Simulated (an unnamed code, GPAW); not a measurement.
# Optical response of a layer of SnPbO2 (model structure)

A sheet has no bulk dielectric constant, so the results for SnPbO2 (model structure) are given per area. The cell was made here by substitution or stacking, whether or not such a phase is known. The cell is first relaxed with the unnamed code.

Calculated with GPAW 26.7.0; DFT, PBE, plane-wave PAW (GPAW data sets), scalar-relativistic, RPA, optical limit.

This is a report of a sequence of runs, with most program output left out.

## Step 1: Starting point

The cell holds 4 atoms: 1 Pb, 1 Sn and 2 O. Its edges and angles: a = 3.931 Å, b = 3.931 Å, c = 28.527 Å, α = 90.0°, β = 90.0°, γ = 90.0°. The Sn of the upper face replaced by Pb in a single layer of SnO. Vacuum lies along c. The height across the vacuum is the one that the program set for its solve, not the one typed.

## Step 2: Relaxation

The structure was built or cut out here, so it is relaxed before any spectrum is computed.

This step: DFT, PBE, plane-wave PAW, default files, scalar-relativistic, relaxation (unnamed code).

Contents of input.yaml:

```yaml
crystal:
  lattice:
    - [3.9306875425, 0.0, 0.0]
    - [-0.00126937, 3.9306873375, 0.0]
    - [0.0, 0.0, 18.32770384]
  atoms:
    - { symbol: Pb, position: [0.5, 0.5, 0.5644781] }
    - { symbol: Sn, position: [0.0, 0.0, 0.4355219] }
    - { symbol: O, position: [0.498491, 0.001509, 0.5] }
    - { symbol: O, position: [0.998491, 0.501509, 0.5] }
  periodic: [true, true, false]
kpoints:
  mp_grid: { grid: [6, 6, 1] }
scf:
  occupations: { method: fermi_dirac, width: 0.05 }
hamiltonian:
  xc: pbe
output:
  forces: true
  stress: true
relax:
  f_tol: 0.02
  max_steps: 50
  cell: {}
```

Started as:

```
$ dft run input.yaml --threads 1 --pin off --max-ram 4096MiB --backend cpu --events-out ev --progress --plain --runs-dir out
```

Elapsed: 72 s, on 1 thread of Arm Neoverse V1, shared host; peak memory 0.53 GiB.

With the open boundary the program solves in a cell lengthened to 28.5 Å along the normal; volumes below are of that cell.

Step by step:

```
step  energy less that of the first step (eV)  largest force component (eV/Å)  volume (Å³)
   1                                   0.0000                          0.8983       440.75
   2                                  -0.0217                          0.6277       441.95
   3                                  -0.0371                          0.0929       443.89
   4                                  -0.0376                          0.0649       443.08
   5                                  -0.0377                          0.0011       443.38
  6*                                  -0.0388                          0.0015       443.38
```

Relaxation steps marked * repeat the geometry before them on a plane-wave basis chosen anew for their cell, so energy and pressure can jump there.

Forces are held to the 2 operations that the run works with; a distortion that breaks them can't arise in this run.

```
cell as run  before  after  change
      a (Å)   3.931  3.942  +0.3 %
      b (Å)   3.931  3.942  +0.3 %
      γ (°)   90.02  90.00  -0.0 %
```

The atoms that moved most (Å, along periodic axes as changes of fractional coordinates times the final cell, across vacuum about the mean position):

```
atom      dx      dy      dz  length
 Pb1  -0.003   0.003   0.035   0.035
  O4   0.003  -0.003  -0.026   0.027
  O3   0.003  -0.003  -0.026   0.027
 Sn2  -0.003   0.003   0.018   0.019
```

Final coordinates:

```cif
data_structure
_symmetry_space_group_name_H-M 'P 1'
_symmetry_Int_Tables_number 1
_cell_length_a 3.9424
_cell_length_b 3.9424
_cell_length_c 28.5269
_cell_angle_alpha 90.000
_cell_angle_beta 90.000
_cell_angle_gamma 89.997
_cell_volume 443.38
loop_
_atom_site_label
_atom_site_type_symbol
_atom_site_fract_x
_atom_site_fract_y
_atom_site_fract_z
_atom_site_occupancy
Pb1 Pb 0.49923 0.50077 0.36387 1
Sn2 Sn 0.99927 0.00073 0.28045 1
O3 O 0.49923 0.00075 0.32031 1
O4 O 0.99925 0.50077 0.32031 1
```

The relaxation ends with a largest force component of 0.0015 eV/Å.

## Step 3: Ground state

First the ground state: is it a metal or has it a gap?

This step: DFT, PBE, plane-wave PAW (GPAW data sets), scalar-relativistic, ground state (GPAW 26.7.0).

The cell differs from the one that the last finished run ended in (c 28.527 → 18.328 Å).

Contents of gs.py:

```python
from ase import Atoms
from ase.dft.bandgap import bandgap
from gpaw import GPAW, PW, FermiDirac

atoms = Atoms(['Pb', 'Sn', 'O', 'O'],
              cell=[[3.942379611579, 0.000636572900, 0.000000000000],
                    [-0.000636572900, 3.942379611579, 0.000000000000],
                    [0.000000000000, 0.000000000000, 18.327703840000]],
              scaled_positions=[[0.499232785900, 0.500767214100, 0.564924181300],
                                [0.999232785900, 0.000767214100, 0.435075818700],
                                [0.499232785900, 0.000767214100, 0.497122015900],
                                [0.999232785900, 0.500767214100, 0.497122015900]],
              pbc=[True, True, False])
atoms.calc = GPAW(mode=PW(400), xc='PBE', kpts={'size': (6, 6, 1), 'gamma': True},
                  occupations=FermiDirac(0.05), maxiter=150, txt='gs.txt')
print('energy (eV)', atoms.get_potential_energy())
print('Fermi level (eV)', atoms.calc.get_fermi_level())
print('valence electrons', atoms.calc.get_number_of_electrons())
print('gap (eV)', bandgap(atoms.calc, output=None)[0])
print('direct gap (eV)', bandgap(atoms.calc, direct=True, output=None)[0])
atoms.calc.write('gs.gpw')
```

Started as:

```
$ OMP_NUM_THREADS=1 python gs.py
```

This step gave:

```
energy                 : -19.08 eV
Fermi energy           : -1.035 eV
gap on the k-mesh      : 2.458 eV
direct gap on the mesh : 2.495 eV
electrons              : 40
```

There is a gap, 2.46 eV on this mesh (points off the mesh can give less), so no carriers' term is needed.

## Step 4: Bands for the response

At the fixed density, many empty bands are solved on the mesh of the response, since the spectrum sums over them.

This step: DFT, PBE, plane-wave PAW (GPAW data sets), scalar-relativistic, bands at fixed density (GPAW 26.7.0).

Contents of nscf.py:

```python
from ase.dft.bandgap import bandgap
from gpaw import GPAW, FermiDirac

calc = GPAW('gs.gpw').fixed_density(kpts={'size': (16, 16, 1), 'gamma': True}, nbands=73, convergence={'bands': 67},
                                    occupations=FermiDirac(0.001), txt='nscf.txt')
print('gap (eV)', bandgap(calc, output=None)[0])
print('direct gap (eV)', bandgap(calc, direct=True, output=None)[0])
print('top band over the Fermi level (eV)', min(calc.get_eigenvalues(kpt=k)[66] for k in range(len(calc.get_ibz_k_points()))) - calc.get_fermi_level())
calc.write('full.gpw', mode='all')
```

Started as:

```
$ OMP_NUM_THREADS=1 python nscf.py
```

This step gave:

- gap on the k-mesh: 2.457 eV

## Step 5: Dielectric function, RPA

Local fields let the induced charge screen the field inside the cell, which as a rule lowers ε, most along directions where the density is uneven.

This step: DFT, PBE, plane-wave PAW (GPAW data sets), scalar-relativistic, RPA, optical limit (GPAW 26.7.0).

Contents of df.py:

```python
from gpaw.response.df import DielectricFunction

df = DielectricFunction('full.gpw', frequencies={'type': 'nonlinear', 'domega0': 0.03, 'omega2': 8},
                        ecut=50,
                        eta=0.1,
                        nbands=67,
                        truncation='2D',
                        txt='df.txt')
for direction in ['x', 'y', 'z']:
    df.get_polarizability(xc='RPA', direction=direction, filename=f'df_{direction}.csv')
```

Started as:

```
$ OMP_NUM_THREADS=1 python df.py
```

Numbers from this step:

```
static polarisability along x : 1.733 Å
strongest absorbance peak     : 7.518 eV
peak absorbance               : 10.83 %
```

Some rows of df_x.csv (energy; Re and Im without local fields; Re and Im with them):

```text
0.000000, 2.083554, 0.000000, 1.732684, 0.000000
0.460735, 2.101065, 0.007706, 1.745592, 0.005674
0.943989, 2.159875, 0.017031, 1.788772, 0.012464
1.451455, 2.277525, 0.030353, 1.874371, 0.021943
1.984998, 2.494673, 0.053935, 2.029681, 0.038135
2.546682, 2.929977, 0.119759, 2.331093, 0.082502
3.138794, 4.057006, 0.655055, 3.027619, 0.380723
3.763875, 5.869759, 3.846562, 4.441983, 2.009176
4.424758, 0.710017, 3.392197, 0.944144, 2.708285
5.124608, 0.583319, 3.006797, 0.847136, 2.635135
5.866977, 0.178629, 2.736847, 0.559471, 2.536574
6.655862, 0.252733, 2.320292, 0.358195, 1.888138
7.495775, -1.208571, 2.324899, -0.212371, 2.538406
8.391833, -0.788018, 1.303007, -0.646083, 1.308134
9.349861, -0.781723, 1.081406, -0.598712, 1.075371
10.376517, -0.668709, 0.852544, -0.518104, 0.806123
11.479449, -0.561473, 0.511851, -0.486936, 0.565401
12.667487, -0.397914, 0.394387, -0.366954, 0.407601
13.950874, -0.235821, 0.403702, -0.162615, 0.413583
15.341572, -0.363699, 0.602797, -0.262835, 0.590304
16.853625, -0.376592, 0.371370, -0.301638, 0.399195
```

The absorbance of the free sheet, E ∥ x or y has structure finer than the step of the table below, so its rows give means over 0.5 eV, whole bins alone (the curve runs from 0 to 17.2 eV). Peaks (eV: height): 4.11: 10.4, 5.17: 8.03, 5.92: 8.81, 7.50: 10.8, 9.22: 6.26, 15.34: 5.45.

Values under the direct gap are tails of Lorentzian lines. Absorbance of the free sheet, E ∥ x or y against photon energy; means over each step:

```
photon energy (eV)  absorbance of the free sheet, E ∥ x or y (%)
               0.5                                       0.00216
               1.0                                       0.00879
               1.5                                        0.0226
               2.0                                        0.0508
               2.5                                         0.128
               3.0                                         0.522
               3.5                                          1.97
               4.0                                          8.35
               4.5                                          7.10
               5.0                                          7.22
               5.5                                          6.80
               6.0                                          8.06
               6.5                                          7.24
               7.0                                          8.38
               7.5                                          9.71
               8.0                                          7.31
               8.5                                          6.33
               9.0                                          5.45
               9.5                                          5.51
              10.0                                          4.95
              10.5                                          4.76
              11.0                                          4.33
              11.5                                          3.93
              12.0                                          3.46
              12.5                                          3.28
              13.0                                          2.98
              13.5                                          3.17
              14.0                                          3.57
              14.5                                          4.46
              15.0                                          4.84
              15.5                                          5.13
              16.0                                          4.07
              16.5                                          3.95
```

The Im polarisability per area has structure finer than the step of the table below, so its rows give means over 0.5 eV, whole bins alone (the curve runs from 0 to 17.2 eV). Peaks (eV: height): E ∥ x or y 4.11: 4.44, 5.92: 2.57, 7.50: 2.54; E ∥ z 10.81: 0.448, 12.34: 0.449, 13.51: 0.544, 14.59: 0.545.

Values under the direct gap are tails of Lorentzian lines. Im polarisability per area against photon energy; means over each step:

```
photon energy (eV)  E ∥ x or y (Å)  E ∥ z (Å)
               0.5         0.00622     4.5e-4
               1.0          0.0135     9.9e-4
               1.5          0.0233    0.00175
               2.0          0.0394    0.00348
               2.5          0.0795     0.0179
               3.0           0.269     0.0443
               3.5           0.895     0.0552
               4.0            3.59     0.0668
               4.5            2.68     0.0839
               5.0            2.45     0.0886
               5.5            2.09     0.0855
               6.0            2.30      0.134
               6.5            1.89      0.170
               7.0            2.05      0.149
               7.5            2.26      0.162
               8.0            1.55      0.203
               8.5            1.25      0.232
               9.0            1.01      0.242
               9.5           0.967      0.209
              10.0           0.818      0.204
              10.5           0.750      0.325
              11.0           0.647      0.434
              11.5           0.559      0.377
              12.0           0.470      0.338
              12.5           0.427      0.414
              13.0           0.371      0.380
              13.5           0.381      0.509
              14.0           0.416      0.471
              14.5           0.506      0.531
              15.0           0.533      0.484
              15.5           0.548      0.424
              16.0           0.417      0.358
              16.5           0.391      0.314
```

Table of Re polarisability per area by photon energy:

```
photon energy (eV)  E ∥ x or y (Å)  E ∥ z (Å)
               0.0            1.73      0.369
               0.5            1.75      0.370
               1.0            1.80      0.374
               1.5            1.89      0.380
               2.0            2.04      0.392
               2.5            2.30      0.417
               3.0            2.81      0.420
               3.5            3.45      0.398
               4.0            3.25      0.410
               4.5            1.02      0.425
               5.0            1.14      0.408
               5.5           0.666      0.411
               6.0           0.122      0.475
               6.5           0.276      0.415
               7.0           0.111      0.407
               7.5          -0.236      0.423
               8.0          -0.746      0.434
               8.5          -0.690      0.415
               9.0          -0.417      0.374
               9.5          -0.671      0.372
              10.0          -0.485      0.433
              10.5          -0.573      0.528
              11.0          -0.455      0.368
              11.5          -0.486      0.261
              12.0          -0.402      0.372
              12.5          -0.365      0.276
              13.0          -0.285      0.356
              13.5          -0.183      0.264
              14.0          -0.162      0.227
              14.5          -0.132      0.167
              15.0          -0.182     0.0350
              15.5          -0.336     0.0160
              16.0          -0.319   -0.00852
              16.5          -0.296    0.00573
              17.0          -0.303     0.0402
```

## Step 6: Results

```json
{
  "static polarisability along x": "1.73 Å",
  "strongest absorbance peak": "7.52 eV",
  "peak absorbance": "10.8 %"
}
```

At this level (PBE, RPA) the SnPbO2 sheet has a static in-plane polarisability of 1.73 Å and absorbs 0.1 % of green light at normal incidence. In the base run the highest peak of the absorbance is 10.8 % of normally incident light, at 7.52 eV (E ∥ x, up to 17 eV). On the mesh the gap is 2.46 eV and the least direct gap 2.49 eV. Excitons and phonon-assisted transitions are missing; PBE gaps are as a rule too small, which pulls the onset down and the polarisability up, while the missing spin-orbit coupling works the other way with such heavy atoms. Spin-orbit coupling is left out although heavy atoms are present. The sum runs over mesh points, so small or evenly spaced maxima can still be ripples of the mesh. The curves end at 17 eV, about where the summed bands run out. GPAW gives the polarisability directly, with the Coulomb interaction cut off across the sheet. In this version of GPAW the matrix elements of the optical limit are incomplete, which can lower ε − 1 by up to a tenth where first-row anions or d states rule, and shift it by more in d metals.

[Machine, clock and banner lines and Python warnings are left out of the logs.]

[Logs are printed without paths, hosts, clocks, repeated set-up lines and the standing remarks that a program may print on its own settings, such as how far it seeks lower states.]

[Hosts, paths, dates, database ids (printed as entryN), source tags and the programs' standing remarks are cut or masked in the printed files.]
